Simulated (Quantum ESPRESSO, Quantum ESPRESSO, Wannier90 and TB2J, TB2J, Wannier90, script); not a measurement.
# NaTiS2: a test of exchange couplings that could not be completed

Aim: exchange couplings of NaTiS2 from a Wannier model, and a test of them on the energies of other orders.

Main program and level: Quantum ESPRESSO, Wannier90 and TB2J; PBE, plane waves, collinear spins.

**1. The structure**

Symmetry: R-3m, No. 166, trigonal system. The conventional cell has a = 3.469 Å, b = 3.469 Å, c = 20.580 Å, α = 90.00°, β = 90.00°, γ = 120.00°. Nearest to Na lie 6 S at 2.98 Å. Nearest to Ti lie 6 S at 2.35 Å. Nearest to S lie 3 Ti at 2.35 Å and 3 Na at 2.98 Å. Farther neighbours and most contacts between anions are not listed.

The cell is taken from the Crystallography Open Database. 

**2. Collinear state**

Isotropic couplings come from the two spin channels of a collinear state, so this run has no spin–orbit coupling. It also sets the energy scale for the windows.

Starting order: parallel moments.

File scf.in:

```
&control
  calculation = 'scf', prefix = 'w', outdir = './tmp', pseudo_dir = './pseudo'
/
&system
  ibrav = 0, nat = 4, ntyp = 3
  ecutwfc = 66
  occupations = 'smearing', smearing = 'fd', degauss = 0.003675
  nbnd = 25
  nspin = 2
  starting_magnetization(2) = 0.125
/
&electrons
  conv_thr = 1e-09, mixing_beta = 0.4, mixing_mode = 'plain', electron_maxstep = 100
/
CELL_PARAMETERS angstrom
 1.73450000 1.00141404 6.86000000
 -1.73450000 1.00141404 6.86000000
 0.00000000 -2.00282808 6.86000000
ATOMIC_SPECIES
 Na 1.0 Na.upf
 Ti 1.0 Ti.upf
 S 1.0 S.upf
ATOMIC_POSITIONS crystal
 Na 0.50000000 0.50000000 0.50000000
 Ti 0.00000000 0.00000000 0.00000000
 S 0.27400000 0.27400000 0.27400000
 S 0.72600000 0.72600000 0.72600000
K_POINTS automatic
 6 6 6 0 0 0
```

On the command line:

```
$ OMP_NUM_THREADS=1 mpirun -n 4 pw.x -nk 4 -in scf.in > scf.out
```

Numbers of over 12 decimals in the logs are rounded to 6 here.

Output:

```text
[excerpt: banner, timings and solver notes left out]
Program PWSCF v.7.5 starts
     bravais-lattice index     =            0
     lattice parameter (alat)  =      13.5047  a.u.
     unit-cell volume          =     482.4585 (a.u.)^3
     number of atoms/cell      =            4
     number of atomic types    =            3
     number of electrons       =        33.00
     number of Kohn-Sham states=           25
     kinetic-energy cutoff     =      66.0000  Ry
     charge density cutoff     =     264.0000  Ry
     scf convergence threshold =      1.0E-09
     mixing beta               =       0.4000
     number of iterations used =            8  plain     mixing
     Exchange-correlation= PBE
                           (   1   4   3   4   0   0   0)
     celldm(1)=  13.504724  celldm(2)=   0.000000  celldm(3)=   0.000000
     celldm(4)=   0.000000  celldm(5)=   0.000000  celldm(6)=   0.000000
     crystal axes: (cart. coord. in units of alat)
               a(1) = (   0.242710   0.140129   0.959925 )
               a(2) = (  -0.242710   0.140129   0.959925 )
               a(3) = (   0.000000  -0.280257   0.959925 )
     reciprocal axes: (cart. coord. in units 2 pi/alat)
               b(1) = (  2.060073  1.189384  0.347249 )
               b(2) = ( -2.060073  1.189384  0.347249 )
               b(3) = (  0.000000 -2.378767  0.347249 )
     PseudoPot. # 1 for Na read from file:
     ./pseudo/Na.upf
     Pseudo is Norm-conserving, Zval =  9.0
     Generated using ONCVPSP code by D. R. Hamann
     PseudoPot. # 2 for Ti read from file:
     ./pseudo/Ti.upf
     Pseudo is Norm-conserving + core correction, Zval = 12.0
     Generated using ONCVPSP code by D. R. Hamann
     PseudoPot. # 3 for S  read from file:
     ./pseudo/S.upf
     Pseudo is Norm-conserving + core correction, Zval =  6.0
     Generated using ONCVPSP code by D. R. Hamann
     atomic species   valence    mass     pseudopotential
     Na                9.00     1.00000     Na( 1.00)
     Ti               12.00     1.00000     Ti( 1.00)
     S                 6.00     1.00000     S ( 1.00)
     Starting magnetic structure
     atomic species   magnetization
     Na              0.000
     Ti              0.125
     S               0.000
[... cut ...]
          k =-0.0000 1.5858 0.1157 (  4374 PWs)   bands (ev):
   -48.2268 -44.2227 -24.7124 -24.6283 -24.3588 -16.1621 -16.1290 -16.0831
    -4.8775  -4.1635   3.0034   3.8233   4.6347   5.0830   6.2156   6.4562
     8.8761  10.3834  10.6356  11.3265  12.4410  13.1455  14.3711  15.2203
    16.1176
          k = 1.7167 0.9912-0.2315 (  4366 PWs)   bands (ev):
   -48.2326 -44.2245 -24.6409 -24.6126 -24.3733 -16.1326 -16.1227 -16.0876
    -5.6330  -4.2455   3.4758   3.7832   4.8166   6.0673   6.3344   6.9600
     9.3408  10.0005  10.6634  11.2414  12.3567  12.5463  14.9843  16.2035
    17.0503
          k = 1.7167 0.5947-0.1736 (  4368 PWs)   bands (ev):
   -48.2282 -44.2231 -24.6877 -24.6315 -24.3625 -16.1522 -16.1296 -16.0837
    -5.0876  -4.1809   3.3182   3.8922   4.7052   5.0351   5.8989   6.7212
     9.5922   9.7192  10.8202  11.3789  11.6614  13.3632  15.4463  15.9000
    16.7057
          k = 0.0000 0.0000-0.5209 (  4402 PWs)   bands (ev):
   -48.2357 -44.2254 -24.6048 -24.6048 -24.3805 -16.1206 -16.1206 -16.0912
    -5.9516  -4.2980   3.1847   4.6683   4.6683   5.3663   7.6804   7.6804
     9.3015   9.3015  10.5545  11.6554  12.6487  12.6487  14.0070  15.0549
    16.9907
     the Fermi energy is     9.1212 ev
!    total energy              =    -254.62393852 Ry
     estimated scf accuracy    <          3.8E-10 Ry
     smearing contrib. (-TS)   =      -0.00155859 Ry
     internal energy E=F+TS    =    -254.62237993 Ry
     The total energy is F=E-TS. E is the sum of the following terms:
     one-electron contribution =    -135.36446220 Ry
     hartree contribution      =      78.62483671 Ry
     xc contribution           =     -44.30496681 Ry
     ewald contribution        =    -153.57778763 Ry
     total magnetization       =     0.64 Bohr mag/cell
     absolute magnetization    =     0.68 Bohr mag/cell
     convergence has been achieved in  14 iterations
     XML data file, charge density, pseudopotentials, collected wavefunctions
     Called by init_run:
     Called by electrons:
     Called by c_bands:
     Called by *egterg:
     Called by h_psi:
                                        0.00s GPU  (     978 calls)
     General routines
     Parallel routines
=------------------------------------------------------------------------------=
   JOB DONE.
=------------------------------------------------------------------------------=
=------------------------------------------------------------------------------=
   JOB DONE.
=------------------------------------------------------------------------------=
```

Run time: 2.7 min. Hardware: 4 MPI ranks of Arm Neoverse V1, shared host.

Read from the output:

```
Fermi energy           : 9.121 eV
magnetization          : 0.64 μB
absolute magnetization : 0.68 μB
```

Spin moment in the sphere by atom:

```csv
atom,spin moment in the sphere (μB)
Na1,0.006
Ti2,0.422
S3,0.002
S4,0.002
```

The run ends ferromagnetic, in the typed pattern.

**3. Non-self-consistent run**

This interface needs every point of a uniform mesh, without symmetry, and many empty states for the outer window.

File nscf.in:

```
&control
  calculation = 'nscf', prefix = 'w', outdir = './tmp', pseudo_dir = './pseudo', verbosity = 'low'
/
&system
  ibrav = 0, nat = 4, ntyp = 3
  ecutwfc = 66
  occupations = 'smearing', smearing = 'fd', degauss = 0.003675
  nbnd = 31
  nspin = 2
  starting_magnetization(2) = 0.125
  nosym = .true., noinv = .true.
/
&electrons
  conv_thr = 1e-09, mixing_beta = 0.4, mixing_mode = 'plain', electron_maxstep = 100, diago_full_acc = .true.
/
CELL_PARAMETERS angstrom
 1.73450000 1.00141404 6.86000000
 -1.73450000 1.00141404 6.86000000
 0.00000000 -2.00282808 6.86000000
ATOMIC_SPECIES
 Na 1.0 Na.upf
 Ti 1.0 Ti.upf
 S 1.0 S.upf
ATOMIC_POSITIONS crystal
 Na 0.50000000 0.50000000 0.50000000
 Ti 0.00000000 0.00000000 0.00000000
 S 0.27400000 0.27400000 0.27400000
 S 0.72600000 0.72600000 0.72600000
K_POINTS crystal
64
 0.0000000000 0.0000000000 0.0000000000 0.01562500
 0.0000000000 0.0000000000 0.2500000000 0.01562500
 0.0000000000 0.0000000000 0.5000000000 0.01562500
 ... (the rest of the uniform mesh)
```

On the command line:

```
$ OMP_NUM_THREADS=1 mpirun -n 4 pw.x -nk 4 -in nscf.in > nscf.out
```

Output:

```text
[excerpt: banner, timings and solver notes left out]
[banner, memory and clock lines left out]
     bravais-lattice index     =            0
     lattice parameter (alat)  =      13.5047  a.u.
     unit-cell volume          =     482.4585 (a.u.)^3
     number of atoms/cell      =            4
     number of atomic types    =            3
     number of electrons       =        33.00
     number of Kohn-Sham states=           31
     kinetic-energy cutoff     =      66.0000  Ry
     charge density cutoff     =     264.0000  Ry
[...]
new r_m :   0.1354 (alat units)  1.8285 (a.u.) for type    3
     The potential is recalculated from file :
     ./tmp/w.save/charge-density
     Starting wfcs are   23 randomized atomic wfcs +    8 random wfcs
     Band Structure Calculation
     End of band structure calculation
     Number of k-points >= 100: set verbosity='high' to print the bands.
     the Fermi energy is     9.1038 ev
     (compare with:     9.1212 eV, computed in scf)
     XML data file, pseudopotentials, collected wavefunctions
                                        0.00s GPU  (    1695 calls)
                                        0.00s GPU  (    1695 calls)
```

Wall time 4.1 min (4 MPI ranks); 16 min of CPU time.

**4. The interface to Wannier90, spin up**

Overlaps and projections are written for Wannier90; the same call with spin_component = 'down' serves the other channel.

File pw2wan.in:

```
&inputpp
  outdir = './tmp', prefix = 'w', seedname = 'w_up'
  write_mmn = .true., write_amn = .true., spin_component = 'up'
/
```

On the command line:

```
$ OMP_NUM_THREADS=1 mpirun -n 4 pw2wannier90.x -in pw2wan.in > pw2wannier90_up.out
```

Output:

```text
[excerpt: banner, timings and solver notes left out]
[banner, memory and clock lines left out]
     Reading nscf_save data
     ./tmp/w.save/
     IMPORTANT: XC functional enforced from input :
     Exchange-correlation= PBE
                           (   1   4   3   4   0   0   0)
     Any further DFT definition will be discarded
     Please, verify this is what you really want
     Reading collected, re-writing distributed wavefunctions
      Spin CASE ( up )
  Wannier mode is: standalone
  -----------------
  *** Reading nnkp
  -----------------
[...]
[... cut ...]
    0.000000    0.000000    2.090717  1  2  1    1.000000
    0.000000    0.000000    2.090717  1  3  1    1.000000
  Reading data about k-point neighbours
  All neighbours are found
  Opening pp-files
  *** Compute  A projections
  Number of local k points =      128
  AMN calculated
  ---------------
  *** Compute  M
  ---------------
  Number of local k points =      128
  MMN calculated
  *** Orbital terms are not computed
  *** SHC terms are not computed
  ----------------
  *** Write bands
  ----------------
  *** Plot info is not printed
  *** Parity info is not printed
  ------------
  *** Stop pp
  ------------
     Internal routines:
     Internal routines:
```

Run time: 20 s. Hardware: 4 MPI ranks; 81 s of CPU time.

**5. Wannier90, spin up**

The subspace is chosen for smoothness across the zone with the frozen states kept; with no localisation steps the functions are the projections of the trial orbitals on that subspace.

File w_up.win:

```
num_wann = 14
num_bands = 23
exclude_bands = 1-8
dis_win_max = 19.65
dis_froz_max = 11.12
dis_num_iter = 200
dis_conv_tol = 1e-7
dis_mix_ratio = 0.8
num_iter = 0
conv_tol = 1e-6
conv_window = 4
num_print_cycles = 50
guiding_centres = true
write_hr = true
write_xyz = true
begin projections
f=0.000000,0.000000,0.000000:s;d
f=0.274000,0.274000,0.274000:s;p
f=0.726000,0.726000,0.726000:s;p
end projections
begin unit_cell_cart
ang
 1.73450000 1.00141404 6.86000000
 -1.73450000 1.00141404 6.86000000
 0.00000000 -2.00282808 6.86000000
end unit_cell_cart
begin atoms_frac
Na 0.50000000 0.50000000 0.50000000
Ti 0.00000000 0.00000000 0.00000000
S 0.27400000 0.27400000 0.27400000
S 0.72600000 0.72600000 0.72600000
end atoms_frac
mp_grid = 4 4 4
begin kpoints
 0.0000000000 0.0000000000 0.0000000000
 0.0000000000 0.0000000000 0.2500000000
 0.0000000000 0.0000000000 0.5000000000
 ... (the rest of the uniform mesh)
end kpoints
```

On the command line:

```
$ OMP_NUM_THREADS=1 mpirun -n 4 wannier90.x w_up > wannier90_up.out
```

Output:

```text
[excerpt: banners, tables of k-points and intermediate centres left out]
                                    SYSTEM
                                    ------
                              Lattice Vectors (Ang)
                    a_1     1.734500   1.001414   6.860000
                    a_2    -1.734500   1.001414   6.860000
                    a_3     0.000000  -2.002828   6.860000
                   Unit Cell Volume:      71.49297  (Ang^3)
                        Reciprocal-Space Vectors (Ang^-1)
                    b_1     1.811238   1.045719   0.305305
[...]
 All done: wannier90 exiting
```

This step gave:

- gauge-invariant spread: 15.52 Å²
- diagonal spread: 29.10 Å²
- off-diagonal spread: 10.32 Å²
- total spread: 54.93 Å²

Interpolated by postw90 (geninterp) along a path through the zone, the model misses the run's bands near the Fermi energy by 47 meV r.m.s. (347 meV at most).

**6. Wannier90, spin down**

w_dn.win is the same file as w_up.win; the overlaps are those of the other spin channel.

On the command line:

```
$ OMP_NUM_THREADS=1 mpirun -n 4 wannier90.x w_dn > wannier90_dn.out
```

Output:

```text
[excerpt: banners, tables of k-points and intermediate centres left out]
                                    SYSTEM
                                    ------
                              Lattice Vectors (Ang)
                    a_1     1.734500   1.001414   6.860000
                    a_2    -1.734500   1.001414   6.860000
                    a_3     0.000000  -2.002828   6.860000
                   Unit Cell Volume:      71.49297  (Ang^3)
                        Reciprocal-Space Vectors (Ang^-1)
                    b_1     1.811238   1.045719   0.305305
[...]
 All done: wannier90 exiting
```

Wannier90's subspace iteration was stopped at its cap, which is common practice; the check of the interpolation is the first test of the model.

This step gave:

* gauge-invariant spread: 15.33 Å²
* diagonal spread: 31.17 Å²
* off-diagonal spread: 10.19 Å²
* total spread: 56.70 Å²

Interpolated by postw90 (geninterp) along a path through the zone, the model misses the run's bands near the Fermi energy by 68 meV r.m.s. (305 meV at most).

**7. Couplings by TB2J**

On the command line:

```
$ OMP_NUM_THREADS=1 wann2J.py --posfile POSCAR --efermi 9.1212 --kmesh 9 9 9 --elements Ti --prefix_up w_up --prefix_down w_dn --emin -16.4 --nz 60 --rcut 8 --np 1 --output_path TB2J_results > tb2j.out
```

Output:

```text
TB2J version 0.9.22
Copyright (C) 2018-2026  TB2J group.
This software is distributed with the 2-Clause BSD License, without any warranty. For more details, see the LICENSE file delivered with this software.
Reading atomic structure from file ./POSCAR.
Reading Wannier90 hamiltonian: spin up.
Reading Wannier90 hamiltonian: spin down.
Starting to calculate exchange.
Using CPU for calculation.
starting to prepare eigenvalues and eigenvectors for 729 k-points...
Finished preparing eigenvalues and eigenvectors.
starting to prepare eigenvalues and eigenvectors for 729 k-points...
Finished preparing eigenvalues and eigenvectors.
A gap is found at -15.759764, set emin to it.
Green's function Calculation started.
All calculation finished. The results are in TB2J_results directory.
```

The first shells as TB2J gives them (meV; mean, least and largest), not tested:

```csv
pair,distance (Å),pairs,mean,least,largest
Ti-Ti,3.469,6,4.69,4.48,4.79
Ti-Ti,6.008,6,-0.680,-0.684,-0.671
Ti-Ti,6.938,6,-0.490,-0.576,-0.448
Ti-Ti,7.146,6,-0.00197,-0.0084,0.0109
```

**8. Order ferro +**

File order.in:

```
&control
  calculation = 'scf', prefix = 'w', outdir = './tmp', pseudo_dir = './pseudo'
/
&system
  ibrav = 0, nat = 4, ntyp = 3
  ecutwfc = 66
  occupations = 'smearing', smearing = 'fd', degauss = 0.003675
  nspin = 2
  starting_magnetization(2) = 0.125
/
&electrons
  conv_thr = 1e-07, mixing_beta = 0.25, mixing_mode = 'local-TF', electron_maxstep = 100
/
CELL_PARAMETERS angstrom
 1.73450000 1.00141404 6.86000000
 -1.73450000 1.00141404 6.86000000
 0.00000000 -2.00282808 6.86000000
ATOMIC_SPECIES
 Na 1.0 Na.upf
 Ti 1.0 Ti.upf
 S 1.0 S.upf
ATOMIC_POSITIONS crystal
 Na 0.50000000 0.50000000 0.50000000
 Ti 0.00000000 0.00000000 0.00000000
 S 0.27400000 0.27400000 0.27400000
 S 0.72600000 0.72600000 0.72600000
K_POINTS automatic
 10 10 10 0 0 0
```

On the command line:

```
$ OMP_NUM_THREADS=1 mpirun -n 4 pw.x -nk 4 -in order.in > order.out
```

Output:

```text
[excerpt: banner, timings and solver notes left out]
[banner, memory and clock lines left out]
     bravais-lattice index     =            0
     lattice parameter (alat)  =      13.5047  a.u.
     unit-cell volume          =     482.4585 (a.u.)^3
     number of atoms/cell      =            4
     number of atomic types    =            3
     number of electrons       =        33.00
[...]
xc contribution           =     -44.31170138 Ry
     ewald contribution        =    -153.57778763 Ry
     total magnetization       =     0.78 Bohr mag/cell
     absolute magnetization    =     0.83 Bohr mag/cell
     convergence has been achieved in  13 iterations
     XML data file, charge density, pseudopotentials, collected wavefunctions
                                        0.00s GPU  (    3381 calls)
                                        0.00s GPU  (    3381 calls)
[key lines of the parts left out:]
!    total energy              =    -254.62340783 Ry
the Fermi energy is     9.1350 ev
```

Elapsed: 7.6 min, on 4 MPI ranks.

The run ends ferromagnetic, with a largest moment of 0.51 μB and 0.002 eV an atom from the first run.

**9. Order antiferro q=(0,0,1/2) +−**

File order.in:

```
&control
  calculation = 'scf', prefix = 'w', outdir = './tmp', pseudo_dir = './pseudo'
/
&system
  ibrav = 0, nat = 8, ntyp = 4
  ecutwfc = 66
  occupations = 'smearing', smearing = 'fd', degauss = 0.003675
  nspin = 2
  starting_magnetization(2) = 0.125
  starting_magnetization(3) = -0.125
/
&electrons
  conv_thr = 1e-07, mixing_beta = 0.25, mixing_mode = 'local-TF', electron_maxstep = 100
/
CELL_PARAMETERS angstrom
 1.73450000 1.00141404 6.86000000
 -1.73450000 1.00141404 6.86000000
 0.00000000 -4.00565617 13.72000000
ATOMIC_SPECIES
 Na 1.0 Na.upf
 Ti1 1.0 Ti.upf
 Ti2 1.0 Ti.upf
 S 1.0 S.upf
ATOMIC_POSITIONS crystal
 Na 0.50000000 0.50000000 0.25000000
 Na 0.50000000 0.50000000 0.75000000
 Ti1 0.00000000 0.00000000 0.00000000
 Ti2 0.00000000 0.00000000 0.50000000
 S 0.27400000 0.27400000 0.13700000
 S 0.27400000 0.27400000 0.63700000
 S 0.72600000 0.72600000 0.36300000
 S 0.72600000 0.72600000 0.86300000
K_POINTS automatic
 10 10 5 0 0 0
```

Output:

```text
[excerpt: banner, timings and solver notes left out]
[banner, memory and clock lines left out]
     bravais-lattice index     =            0
     lattice parameter (alat)  =      13.5047  a.u.
     unit-cell volume          =     964.9170 (a.u.)^3
     number of atoms/cell      =            8
     number of atomic types    =            4
     number of electrons       =        66.00
     number of Kohn-Sham states=           40
     kinetic-energy cutoff     =      66.0000  Ry
[...]
total energy              =    -509.24594190 Ry
     estimated scf accuracy    <       0.00000891 Ry
     total magnetization       =    -0.00 Bohr mag/cell
     absolute magnetization    =     0.21 Bohr mag/cell
     iteration # 13     ecut=    66.00 Ry     beta= 0.25
     total energy              =    -509.24593557 Ry
     estimated scf accuracy    <       0.00000356 Ry
     total magnetization       =    -0.00 Bohr mag/cell
     absolute magnetization    =     0.13 Bohr mag/cell
     iteration # 14     ecut=    66.00 Ry     beta= 0.25
     iteration # 14     ecut=    66.00 Ry     beta= 0.25
```

The job ended after 45 min (4 MPI ranks).

The run was cut off at its time limit.

**10. What came out**

```json
{
 "test of the couplings": "not completed"
}
```

**Reading.** The Wannier model misses the run's bands near the Fermi energy by more than the limits of 50 meV r.m.s. or 400 meV, so its couplings aren't tested.

[Logs and program files are shortened in this print: banners, set-up blocks, solver, clock and traceback lines can be left out without a mark of their own.]

[Logs are printed without paths, hosts, clocks, repeated set-up lines and the standing remarks that a program may print on its own settings, such as how far it seeks lower states.]

[Hosts, paths, dates, database ids (printed as entryN), source tags and the programs' standing remarks are cut or masked in the printed files.]

[Where a cell is said to come from a database of computed structures, the database is the Materials Project.]

[Lattice constants of own cells that a recipe calls measured were typed without a cited source.]
